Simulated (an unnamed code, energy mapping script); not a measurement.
## Spin model of CaMn2As2 from collinear orders

How strongly do the moments of CaMn2As2 couple under r²SCAN? The plan is to run several orders and fit a Heisenberg model.

Method: r²SCAN; plane waves, collinear spin, no spin–orbit coupling, in the unnamed code.

In doubt: warnings of the run leave room for a lower electronic state (steps 2, 4, 5), so energies may not be the lowest and differences between runs may mislead.

**1. Set-up**

The structure is trigonal, space group P-3m1 (No. 164). The conventional cell has a = 4.000 Å, b = 4.000 Å, c = 6.996 Å, α = 90.00°, β = 90.00°, γ = 120.00°. Nearest to Ca lie 6 As at 2.99 Å. Mn has 4 As at 2.41 to 2.44 Å nearest. As has 4 Mn at 2.41 to 2.44 Å and 3 Ca at 2.99 Å nearest. Farther neighbours are not listed.

The cell comes from a database of computed structures, and need not be the one that the compound takes in experiment.

The meta-GGA has less self-interaction than a GGA and tends to give larger moments than a GGA does.

**2. Run 1 (parallel; cell A, 5 atoms)**

The parallel order is the zero of energy for this cell and mesh.

Contents of input.yaml:

```yaml
crystal:
  lattice:
    - [4.000337713, 0.0, 0.0]
    - [-2.000168856, 3.464394083, 0.0]
    - [0.0, 0.0, 6.995535]
  atoms:
    - { symbol: Ca, position: [0.0, 0.0, 0.0] }
    - { symbol: Mn, position: [0.333333333, 0.666666667, 0.615869], spin: 3.5 }
    - { symbol: Mn, position: [0.666666667, 0.333333333, 0.384131], spin: 3.5 }
    - { symbol: As, position: [0.666666667, 0.333333333, 0.729099] }
    - { symbol: As, position: [0.333333333, 0.666666667, 0.270901] }
magnetization:
  spin_polarized: true
kpoints:
  mp_grid: { grid: [9, 9, 5] }
hamiltonian:
  xc: r2scan
scf:
  occupations: { method: fermi_dirac, width: 0.1 }
output:
  eigenvalues: true
```

Launch:

```bash
$ dft run input.yaml --threads 4 --pin off --max-ram 8192MiB --backend cpu --events-out ev --progress --plain --runs-dir out
```

Numbers of over 12 decimals in the logs are rounded to 6 here.

What it wrote:

```text
Engine: dft, aarch64-unknown-linux-gnu
Pseudopotentials: kind: paw
Pseudopotential: Ca, paw, valence charge 10, recommended cutoff 500 eV (meta_gga), Ca.paw
Pseudopotential: Mn, paw, valence charge 15, recommended cutoff 500 eV (meta_gga), Mn.paw
Pseudopotential: As, paw, valence charge 15, recommended cutoff 500 eV (meta_gga), As.paw
Functional definition: r2SCAN
  parameter k0 = 0.174
  parameter k1 = 0.065
  parameter a1 = 4.9479
  exchange = r2scan_x(k0 = k0, k1 = k1, a1 = a1)
  correlation = r2scan_c
Crystal: 5 atoms, lattice volume = 96.949 Å³
Basis set: ecut = 500 eV, 2467 PW (Γ), exchange–correlation on 120×120×216 points (64 copies of the dense FFT grid, shifted against one another)
Bands: 47, of which v1, the nominal top of the filled ones, is band 35 counted from 1 (34 counted from 0)
Symmetry: 12 space group operations
Space group: P-3m1 (ITA 164), of the structure as read, at distance tolerance 4.6e-5 Å
Magnetic group: BNS 164.85 (UNI 1315), of the structure as read, at distance tolerance 4.6e-5 Å
k-points: 50 of 405
Non-local potential: Ca, projectors of the file, l = 0: 3, l = 1: 2, l = 2: 2
Non-local potential: Mn, projectors of the file, l = 0: 3, l = 1: 2, l = 2: 3, l = 3: 1
Non-local potential: As, projectors of the file, l = 0: 2, l = 1: 2, l = 2: 3, l = 3: 1
PAW form: soft (Blöchl's): semilocal exchange-correlation on the pseudo side does not see the compensation charge
PAW frozen core: Ca, regenerated for the run's functional (the file was generated under x = pbe(κ = 0.804, μ = 0.219515), c = pbe(β = 0.066725))
PAW frozen core: Mn, regenerated for the run's functional (the file was generated under x = pbe(κ = 0.804, μ = 0.219515), c = pbe(β = 0.066725))
PAW frozen core: As, regenerated for the run's functional (the file was generated under x = pbe(κ = 0.804, μ = 0.219515), c = pbe(β = 0.066725))
PAW one-centre angular grid: Ca, 302 points (default); XC on 160 Gauss nodes
PAW one-centre angular grid: Mn, 590 points (default); XC on 160 Gauss nodes
PAW one-centre angular grid: As, 590 points (default); XC on 160 Gauss nodes
Initial density: superposition of atomic densities (chi_scale 0.1, normalization cell, long waves kept (reshape's long-wave potential 0.10 eV rms))
Starting moments: Σ|m| = 7 μB on 2 of 5 sites
Initial wavefunctions: pseudopotential atomic-orbital guess
Functional: x = r2scan, c = r2scan; τ floored in thin density (d = 2e-4 eV/Å³)
SCF iter   1: F=—  HF=-19361.091535 eV  |F-HF|=—  |Δ(HF+E_count)|=         —  Δρ=3.68e-2 (↑3.68e-2 ↓2.56e-2)  dr2=4.46e0  dr2_τ=2.78e-2  dr2_m=4.00e-1  M=7.211 μB ∫|m|=7.653 μB  β_m=1.00  ethr=3.10e-3  ⟨swp⟩=8.9  Hψ=20847  notcnv=0  defer=3
Mixer restart at iter 1: flushing history
preconditioner: auto → Kerker (q_TF=auto, 2.584 Å⁻¹)  [metal: Δε(μ)=0.010 eV  Ē_g=7.101 eV  σ=0.100 eV  W_gap=0.02  n_scr=34 (ndim 8)  ℏωp=19.2 eV  f_vac=0.000  D(μ)=5.33/eV (n_scr^D=42)]
spin=Collinear: Kerker preconditioning applied to the charge; magnetization (m = ρ↑ − ρ↓) channel mixes plain (no charge-response kernel on spin).
SCF iter   2: F=—  HF=-19361.369417 eV  |F-HF|=—  |Δ(HF+E_count)|=   2.78e-1  Δρ=1.86e-2 (↑1.86e-2 ↓1.66e-2)  dr2=2.11e0  dr2_τ=6.30e-3  dr2_m=6.95e-3  M=7.295 μB ∫|m|=7.836 μB  β_m=1.00  ethr=3.10e-3  ⟨swp⟩=2.3  Hψ=6549  notcnv=0  defer=119  κ⁻¹=1.0e0(r=1)
SCF iter   3: F=—  HF=-19361.866745 eV  |F-HF|=—  |Δ(HF+E_count)|=   4.97e-1  Δρ=9.67e-3 (↑8.85e-3 ↓9.67e-3)  dr2=4.92e-1  dr2_τ=2.06e-3  dr2_m=1.45e-3  M=7.462 μB ∫|m|=8.016 μB  β_m=1.00  ethr=3.01e-3  ⟨swp⟩=3.4  Hψ=7820  notcnv=0  defer=119  κ⁻¹=1.0e-1(r=2)
SCF iter   4: F=—  HF=-19362.099887 eV  |F-HF|=—  |Δ(HF+E_count)|=   2.33e-1  Δρ=4.78e-3 (↑4.78e-3 ↓4.64e-3)  dr2=1.15e-1  dr2_τ=4.90e-4  dr2_m=2.44e-4  M=7.583 μB ∫|m|=8.097 μB  β_m=1.00  ethr=7.03e-4  ⟨swp⟩=3.3  Hψ=8481  notcnv=0  defer=155  κ⁻¹=7.8e-3(r=3)
SCF iter   5: F=—  HF=-19362.095973 eV  |F-HF|=—  |Δ(HF+E_count)|=         —  Δρ=3.40e-3 (↑2.66e-3 ↓3.40e-3)  dr2=3.92e-2  dr2_τ=5.04e-4  dr2_m=1.70e-3  M=7.696 μB ∫|m|=8.143 μB  β_m=1.00  ethr=1.65e-4  ⟨swp⟩=2.0  Hψ=7054  notcnv=0  defer=175
Mixer restart at iter 5: flushing history
SCF iter   6: F=—  HF=-19362.107273 eV  |F-HF|=—  |Δ(HF+E_count)|=   1.13e-2  Δρ=2.37e-3 (↑2.11e-3 ↓2.37e-3)  dr2=2.57e-2  dr2_τ=1.65e-4  dr2_m=2.62e-4  M=7.723 μB ∫|m|=8.172 μB  β_m=1.00  ethr=5.60e-5  ⟨swp⟩=1.5  Hψ=5066  notcnv=0  defer=175  κ⁻¹=1.0e0(r=1)
SCF iter   7: F=—  HF=-19362.122160 eV  |F-HF|=—  |Δ(HF+E_count)|=   1.49e-2  Δρ=1.24e-3 (↑9.68e-4 ↓1.24e-3)  dr2=9.05e-3  dr2_τ=2.22e-5  dr2_m=9.98e-5  M=7.790 μB ∫|m|=8.237 μB  β_m=1.00  ethr=3.67e-5  ⟨swp⟩=2.0  Hψ=6833  notcnv=0  defer=175  κ⁻¹=3.6e-2(r=2)
SCF iter   8: F=—  HF=-19362.124706 eV  |F-HF|=—  |Δ(HF+E_count)|=   2.55e-3  Δρ=9.70e-4 (↑7.49e-4 ↓9.70e-4)  dr2=6.87e-3  dr2_τ=9.75e-6  dr2_m=8.47e-5  M=7.817 μB ∫|m|=8.257 μB  β_m=1.00  ethr=1.29e-5  ⟨swp⟩=1.0  Hψ=4700  notcnv=0  defer=175  κ⁻¹=7.2e-3(r=3)
[...]
SCF iter  11: F=—  HF=-19362.126575 eV  |F-HF|=—  |Δ(HF+E_count)|=   5.18e-5  Δρ=1.84e-4 (↑1.22e-4 ↓1.84e-4)  dr2=5.77e-5  dr2_τ=7.39e-7  dr2_m=8.09e-6  M=7.925 μB ∫|m|=8.339 μB  β_m=1.00  ethr=6.37e-7  ⟨swp⟩=2.0  Hψ=6316  notcnv=0  defer=175  κ⁻¹=2.9e-4(r=6)
SCF iter  12: F=—  HF=-19362.126588 eV  |F-HF|=—  |Δ(HF+E_count)|=   1.33e-5  Δρ=1.20e-4 (↑1.20e-4 ↓9.93e-5)  dr2=1.64e-5  dr2_τ=2.52e-7  dr2_m=4.97e-6  M=7.921 μB ∫|m|=8.336 μB  β_m=1.00  ethr=8.25e-8  ⟨swp⟩=2.0  Hψ=6330  notcnv=0  defer=175  κ⁻¹=2.5e-4(r=7)
SCF iter  13: F=—  HF=-19362.126599 eV  |F-HF|=—  |Δ(HF+E_count)|=   1.07e-5  Δρ=5.95e-5 (↑5.95e-5 ↓4.94e-5)  dr2=7.25e-6  dr2_τ=8.58e-8  dr2_m=2.85e-7  M=7.918 μB ∫|m|=8.332 μB  β_m=1.00  ethr=2.34e-8  ⟨swp⟩=2.0  Hψ=8248  notcnv=0  defer=175  κ⁻¹=3.2e-5(r=8)
SCF iter  14: F=—  HF=-19362.126615 eV  |F-HF|=—  |Δ(HF+E_count)|=   1.61e-5  Δρ=2.43e-5 (↑2.43e-5 ↓2.32e-5)  dr2=2.00e-6  dr2_τ=1.96e-8  dr2_m=2.46e-8  M=7.915 μB ∫|m|=8.330 μB  β_m=1.00  ethr=1.04e-8  ⟨swp⟩=2.0  Hψ=8298  notcnv=0  defer=175  κ⁻¹=2.7e-5(r=8)
SCF iter  15: F=—  HF=-19362.126617 eV  |F-HF|=—  |Δ(HF+E_count)|=   2.76e-6  Δρ=2.19e-5 (↑1.50e-5 ↓2.19e-5)  dr2=7.97e-7  dr2_τ=1.31e-8  dr2_m=7.20e-8  M=7.913 μB ∫|m|=8.328 μB  β_m=1.00  ethr=2.86e-9  ⟨swp⟩=2.0  Hψ=8263  notcnv=0  defer=175  κ⁻¹=6.0e-6(r=8)
SCF iter  16: F=—  HF=-19362.126618 eV  |F-HF|=—  |Δ(HF+E_count)|=   8.57e-7  Δρ=1.55e-5 (↑1.01e-5 ↓1.55e-5)  dr2=4.24e-7  dr2_τ=4.12e-9  dr2_m=2.18e-8  M=7.912 μB ∫|m|=8.327 μB  β_m=1.00  ethr=1.14e-9  ⟨swp⟩=2.2  Hψ=8356  notcnv=0  defer=175  κ⁻¹=1.3e-5(r=8)
SCF iter  17: F=—  HF=-19362.126619 eV  |F-HF|=—  |Δ(HF+E_count)|=   7.69e-7  Δρ=1.07e-5 (↑7.05e-6 ↓1.07e-5)  dr2=2.39e-7  dr2_τ=2.19e-9  dr2_m=1.04e-8  M=7.910 μB ∫|m|=8.326 μB  β_m=1.00  ethr=6.05e-10  ⟨swp⟩=2.0  Hψ=8275  notcnv=0  defer=175  κ⁻¹=4.1e-5(r=8)
SCF iter  18: F=—  HF=-19362.126619 eV  |F-HF|=—  |Δ(HF+E_count)|=   1.33e-7  Δρ=6.64e-6 (↑6.64e-6 ↓4.54e-6)  dr2=7.24e-8  dr2_τ=1.22e-9  dr2_m=5.52e-9  M=7.908 μB ∫|m|=8.325 μB  β_m=1.00  ethr=3.41e-10  ⟨swp⟩=2.1  Hψ=8354  notcnv=0  defer=175  κ⁻¹=1.0e-5(r=8)
SCF iter  19: F=—  HF=-19362.126619 eV  |F-HF|=—  |Δ(HF+E_count)|=   2.70e-7  Δρ=3.65e-6 (↑3.65e-6 ↓2.09e-6)  dr2=1.97e-8  dr2_τ=1.02e-10  dr2_m=1.87e-9  M=7.908 μB ∫|m|=8.325 μB  β_m=1.00  ethr=1.03e-10  ⟨swp⟩=2.0  Hψ=8345  notcnv=0  defer=175  κ⁻¹=3.2e-5(r=8)
SCF iter  20: F=-19362.126619 eV  HF=-19362.126619 eV  |F-HF|=7.68e-9  |Δ(HF+E_count)|=   4.66e-9  Δρ=1.90e-6 (↑1.27e-6 ↓1.90e-6)  dr2=5.31e-9  dr2_τ=1.03e-10  dr2_m=6.41e-10  M=7.908 μB ∫|m|=8.325 μB  ethr=2.82e-11  ⟨swp⟩=7.3  Hψ=16721  notcnv=0
SCF 1 converged in 20 iterations: F = -19362.126619 eV  dr2 = 5.31e-9
  greatest PAW one-centre occupation: 1.004 electrons in one spin orbital (limit 2), on the Mn atom at site 2 (counted from 0), in its partial waves of l = 1
WARN: an SCF from antiferromagnetic starting moments (0.00, -3.72, 3.72, 0.00, 0.00 Bohr magnetons, atom by atom) was not made, by what the run has read of turns of its moments that order reads lower: the deck asks for what bars it, or types moments that do (magnetization.spin_polarized, in the input reference, names some of the keys), or the run goes by scf.lower_state_search: light, the default, which as a rule tries one only behind a close that has lost an order of both signs, or on which an open d or half-filled 4f shell of a PAW file has lost a moment that was set nearer to Hund's than to what is left; [rest of the remark cut]
this state was not tested for a lower state beside it, because the mixer in use, unlike msr1, does not test its closes by its own steps (another_mixer; see scf.mixing.algorithm and scf.lower_state_search)
SCF converged after 20 iterations
Magnetization: 7.9081 μB (38.9541 up, 31.0459 down)
Absolute magnetization: 8.3240 μB (∫|ρ↑−ρ↓|, with the PAW one-centre terms)
Spin contamination: 0.2574 ħ² per cell (⟨S²⟩ above its minimum at these occupations)
Per-site moments (μB) at R_I (Å): [(0.053601, 1.232376), (3.582884, 0.995460), (3.582884, 0.995460), (-0.060370, 0.995460), (-0.060370, 0.995460)]
Free energy (F): -19362.126619 eV
Harris-Foulkes:  -19362.126619 eV  (|F-HF|=7.68e-9)
Internal energy: -19361.985146 eV  (E = F + TS)
E sigma→0 (E₀):  -19362.055883 eV
Entropy (-TS):   -0.141473 eV (-28.295 meV/atom)
Fermi energy:    11.614282 eV
--- Per-component energies (eV) ---
  E_band       = -1181.112823
  E_kinetic    = 1096.235989
  E_local      = -9468.709047  (includes V_loc(G=0)·N_el)
  E_nonlocal   = -775.934076
  E_hartree    = 4438.501356
  E_xc         = -505.866717
  E_vxc        = -686.730238  (∫ρ·V_xc dr)
  E_paw        = -7189.621140  (= ΣΔE_a)
  E_vpaw       = -265.243101  (= ΣTr[D̂ρ^β])
  E_aug_tail   = -0.000023  (compensation charges beyond the density's cutoff)
  E_vtau       = 42.267079  (kinetic-family band-sum trace: ∫τ·v_τ [+ j·A + Jᵃ·Aᵃ] dr)
  E_ewald      = -6952.889921
  E_core_change = -3.701567  (= ΣΔE_core)
  E_smearing   = -0.141473  (= −TS)
  E_closure    = 0.000000  (closes the sum)
  Σ components = -19362.126619   (vs F -19362.126619, Δ=0.00e0)
--- Band table (eV; the first three rows and the last of 100) ---
  k-point 0 ↑: bands = [... 31 lower, 8.1986, 8.7130, 8.9635, 8.9635, 11.7348, 11.7348, 12.8213, 13.2445, ... 8 higher]
  k-point 1 ↑: bands = [... 31 lower, 8.2196, 8.7083, 8.9520, 8.9520, 11.8199, 11.8199, 11.8777, 12.9869, ... 8 higher]
  k-point 2 ↑: bands = [... 31 lower, 8.2539, 8.7009, 8.9330, 8.9330, 11.1185, 12.0631, 12.0631, 12.5287, ... 8 higher]
  k-point 49 ↓: bands = [... 31 lower, 11.9509, 11.9778, 11.9778, 12.9554, 13.4611, 13.4611, 14.0523, 14.0523, ... 8 higher]
```

Elapsed: 33 s, on 4 threads of Arm Neoverse V1, shared host; peak memory 0.92 GiB; 2.1 min of CPU time.

In the SCF lines HF is the Harris–Foulkes energy and dr2 the Hartree energy of the density residual, in eV; the loop may stop once dr2 is under the threshold and the program's other checks hold. Hψ counts applications of the Hamiltonian.

Spin moment in the sphere by atom:

```
atom  spin moment in the sphere (μB)
 Ca1                            0.05
 Mn2                            3.58
 Mn3                            3.58
 As4                           -0.06
 As5                           -0.06
```

The run ends ferromagnetic.

**3. Compensated +− start in cell A (5 atoms)**

This order reverses 3 of the 3 neighbours at 2.82 Å, 0 of the 6 neighbours at 4.00 Å and 3 of the 3 neighbours at 4.89 Å, counted for an average magnetic atom.

Changes to input.yaml since step 2:

```diff
@@ -8,3 +8,3 @@
     - { symbol: Mn, position: [0.333333333, 0.666666667, 0.615869], spin: 3.5 }
-    - { symbol: Mn, position: [0.666666667, 0.333333333, 0.384131], spin: 3.5 }
+    - { symbol: Mn, position: [0.666666667, 0.333333333, 0.384131], spin: -3.5 }
     - { symbol: As, position: [0.666666667, 0.333333333, 0.729099] }
```

What it wrote:

```text
[...]
Crystal: 5 atoms, lattice volume = 96.949 Å³
Basis set: ecut = 500 eV, 2467 PW (Γ), exchange–correlation on 120×120×216 points (64 copies of the dense FFT grid, shifted against one another)
Bands: 47, of which v1, the nominal top of the filled ones, is band 35 counted from 1 (34 counted from 0)
Symmetry: 6 space group operations
[...]
k-points: 50 of 405 (time reversal used)
[...]
Starting moments: Σ|m| = 7 μB on 2 of 5 sites
Starting magnetic order: antiferromagnet; an inversion exchanges its spin sublattices: spin-degenerate at every k-point
[...]
SCF iter   1: F=—  HF=-19361.718451 eV  |F-HF|=—  |Δ(HF+E_count)|=         —  Δρ=3.43e-2 (↑3.43e-2 ↓3.43e-2)  dr2=3.67e0  dr2_τ=2.74e-2  dr2_m=5.93e-1  M=-0.000 μB ∫|m|=7.844 μB  β_m=0.30  ethr=3.10e-3  ⟨swp⟩=8.4  Hψ=21008  notcnv=0  defer=33
[...]
SCF iter  18: F=-19363.029581 eV  HF=-19363.029581 eV  |F-HF|=2.83e-8  |Δ(HF+E_count)|=   2.18e-8  Δρ=3.01e-6 (↑3.01e-6 ↓3.01e-6)  dr2=4.19e-8  dr2_τ=1.28e-10  dr2_m=3.43e-10  M=0.000 μB ∫|m|=8.508 μB  ethr=5.67e-11  ⟨swp⟩=7.6  Hψ=13465  notcnv=0
SCF 1 converged in 18 iterations: F = -19363.029581 eV  dr2 = 4.19e-8
[...]
SCF converged after 18 iterations
Magnetization: 0.0000 μB (35.0000 up, 35.0000 down)
Absolute magnetization: 8.5144 μB (∫|ρ↑−ρ↓|, with the PAW one-centre terms)
[...]
Per-site moments (μB) at R_I (Å): [(-4.099729611534287e-11, 1.232376), (3.703174, 0.995460), (-3.703174, 0.995460), (-0.00593375, 0.995460), (0.00593375, 0.995460)]
Free energy (F): -19363.029581 eV
[...]
Internal energy: -19362.995239 eV  (E = F + TS)
E sigma→0 (E₀):  -19363.012410 eV
Entropy (-TS):   -0.034342 eV (-6.868 meV/atom)
Fermi energy:    11.787444 eV
[...]
--- Band table (eV; the first three rows and the last of 100) ---
  k-point 0 ↑: bands = [... 31 lower, 9.3732, 10.8097, 12.0140, 12.0140, 12.9549, 12.9549, 13.6023, 14.0865, ... 8 higher]
  k-point 1 ↑: bands = [... 31 lower, 9.4125, 10.5008, 11.9289, 11.9289, 12.9833, 12.9833, 13.2891, 14.6465, ... 8 higher]
  k-point 2 ↑: bands = [... 31 lower, 9.4789, 10.0158, 11.7941, 11.7941, 13.0443, 13.0443, 13.1625, 14.4807, ... 8 higher]
  k-point 49 ↓: bands = [... 31 lower, 8.8785, 8.9112, 9.6711, 9.6877, 12.3952, 12.6170, 12.9000, 13.6625, ... 8 higher]
```

The job ended after 50 s (4 threads; peak memory 0.88 GiB; 3.3 min of CPU time).

Spin moment in the sphere by atom:

```
atom  spin moment in the sphere (μB)
 Ca1                            0.00
 Mn2                            3.70
 Mn3                           -3.70
 As4                           -0.01
 As5                            0.01
```

The run ends antiferromagnetic, 478.26 meV a magnetic atom below the parallel order of its cell (energies taken at zero occupation width, not the printed F).

**4. Run 3 (parallel; cell B, 10 atoms)**

A new cell needs its own zero of energy.

Contents of input.yaml:

```yaml
crystal:
  lattice:
    - [-4.000337713, 0.0, 0.0]
    - [1.0e-09, 6.928788166, 0.0]
    - [2.000168856, -3.464394083, -6.995535]
  atoms:
    - { symbol: Ca, position: [0.0, 0.0, 0.0] }
    - { symbol: Ca, position: [0.5, 0.5, 0.0] }
    - { symbol: Mn, position: [0.6920655, 0.025398833, 0.384131], spin: 3.5 }
    - { symbol: Mn, position: [0.1920655, 0.525398833, 0.384131], spin: 3.5 }
    - { symbol: Mn, position: [0.3079345, 0.974601167, 0.615869], spin: 3.5 }
    - { symbol: Mn, position: [0.8079345, 0.474601167, 0.615869], spin: 3.5 }
    - { symbol: As, position: [0.135450499, 0.802117166, 0.270901] }
    - { symbol: As, position: [0.6354505, 0.302117167, 0.270901] }
    - { symbol: As, position: [0.8645495, 0.197882834, 0.729099] }
    - { symbol: As, position: [0.3645495, 0.697882833, 0.729099] }
magnetization:
  spin_polarized: true
kpoints:
  mp_grid: { grid: [8, 5, 8] }
hamiltonian:
  xc: r2scan
scf:
  occupations: { method: fermi_dirac, width: 0.1 }
output:
  eigenvalues: true
```

What it wrote:

```text
[...]
Crystal: 10 atoms, lattice volume = 193.899 Å³
Basis set: ecut = 500 eV, 4935 PW (Γ), exchange–correlation on 120×216×240 points (64 copies of the dense FFT grid, shifted against one another)
Bands: 93, of which v1, the nominal top of the filled ones, is band 70 counted from 1 (69 counted from 0)
Symmetry: 8 space group operations
[...]
k-points: 93 of 320
[...]
k-point 0 ↑: bands = [... 66 lower, 8.7149, 8.8882, 8.9631, 8.9643, 9.2873, 9.5789, 9.5903, 11.3642, ... 19 higher]
  k-point 1 ↑: bands = [... 66 lower, 8.7129, 8.8850, 8.9583, 8.9595, 9.2842, 9.5950, 9.5991, 11.1645, ... 19 higher]
  k-point 2 ↑: bands = [... 66 lower, 8.7081, 8.8775, 8.9465, 8.9477, 9.2720, 9.6345, 9.6496, 10.7428, ... 19 higher]
  k-point 92 ↓: bands = [... 66 lower, 12.3828, 12.6416, 13.0848, 13.1238, 13.1902, 13.2025, 13.3344, 13.4662, ... 19 higher]
[key lines of the parts left out:]
SCF converged after 18 iterations
Magnetization: 15.8117 μB (77.9058 up, 62.0942 down)
Free energy (F): -38724.250631 eV
Fermi energy:    11.615142 eV
```

Elapsed: 3 min, on 4 threads; peak memory 3.1 GiB.

The run ends ferromagnetic. For each magnetic atom its energy differs from the parallel run of the first cell by 1.28 meV, an error that one common reference would have brought in.

**5. Run 4 (compensated +−+−; cell B, 10 atoms)**

This order reverses 1 of the 3 neighbours at 2.82 Å, 4 of the 6 neighbours at 4.00 Å and 3 of the 3 neighbours at 4.89 Å, counted for an average magnetic atom.

Changes to input.yaml since step 4:

```diff
@@ -9,5 +9,5 @@
     - { symbol: Mn, position: [0.6920655, 0.025398833, 0.384131], spin: 3.5 }
-    - { symbol: Mn, position: [0.1920655, 0.525398833, 0.384131], spin: 3.5 }
+    - { symbol: Mn, position: [0.1920655, 0.525398833, 0.384131], spin: -3.5 }
     - { symbol: Mn, position: [0.3079345, 0.974601167, 0.615869], spin: 3.5 }
-    - { symbol: Mn, position: [0.8079345, 0.474601167, 0.615869], spin: 3.5 }
+    - { symbol: Mn, position: [0.8079345, 0.474601167, 0.615869], spin: -3.5 }
     - { symbol: As, position: [0.135450499, 0.802117166, 0.270901] }
```

What it wrote:

```text
[...]
Crystal: 10 atoms, lattice volume = 193.899 Å³
Basis set: ecut = 500 eV, 4935 PW (Γ), exchange–correlation on 120×216×240 points (64 copies of the dense FFT grid, shifted against one another)
Bands: 93, of which v1, the nominal top of the filled ones, is band 70 counted from 1 (69 counted from 0)
Symmetry: 4 space group operations
[...]
k-points: 93 of 320
[...]
k-point 0 ↑: bands = [... 66 lower, 10.4754, 10.5746, 11.5494, 11.8866, 12.0317, 12.1533, 13.0906, 13.0987, ... 19 higher]
  k-point 1 ↑: bands = [... 66 lower, 10.5071, 10.6483, 11.2294, 11.9051, 12.0886, 12.1961, 12.9651, 13.1477, ... 19 higher]
  k-point 2 ↑: bands = [... 66 lower, 10.5923, 10.7313, 10.7870, 11.8994, 11.9829, 12.3435, 12.8534, 13.1110, ... 19 higher]
  k-point 92 ↓: bands = [... 66 lower, 9.6847, 10.1155, 10.4714, 10.6595, 11.7833, 12.0408, 12.1252, 12.5371, ... 19 higher]
[key lines of the parts left out:]
SCF converged after 18 iterations
Magnetization: 0.0000 μB (70.0000 up, 70.0000 down)
Free energy (F): -38725.351669 eV
Fermi energy:    11.631945 eV
```

Wall time 3.1 min (4 threads); peak memory 3.1 GiB.

The run ends antiferromagnetic, 299.74 meV a magnetic atom below the parallel order of its cell (energies taken at zero occupation width, not the printed F).

(Continued in part 2 of 2.)

[Logs and program files are shortened in this print: banners, set-up blocks, solver, clock and traceback lines can be left out without a mark of their own.]

[Logs are printed without paths, hosts, clocks, repeated set-up lines and the standing remarks that a program may print on its own settings, such as how far it seeks lower states.]

[Hosts, paths, dates, database ids (printed as entryN), source tags and the programs' standing remarks are cut or masked in the printed files.]

[Where a cell is said to come from a database of computed structures, the database is the Materials Project.]
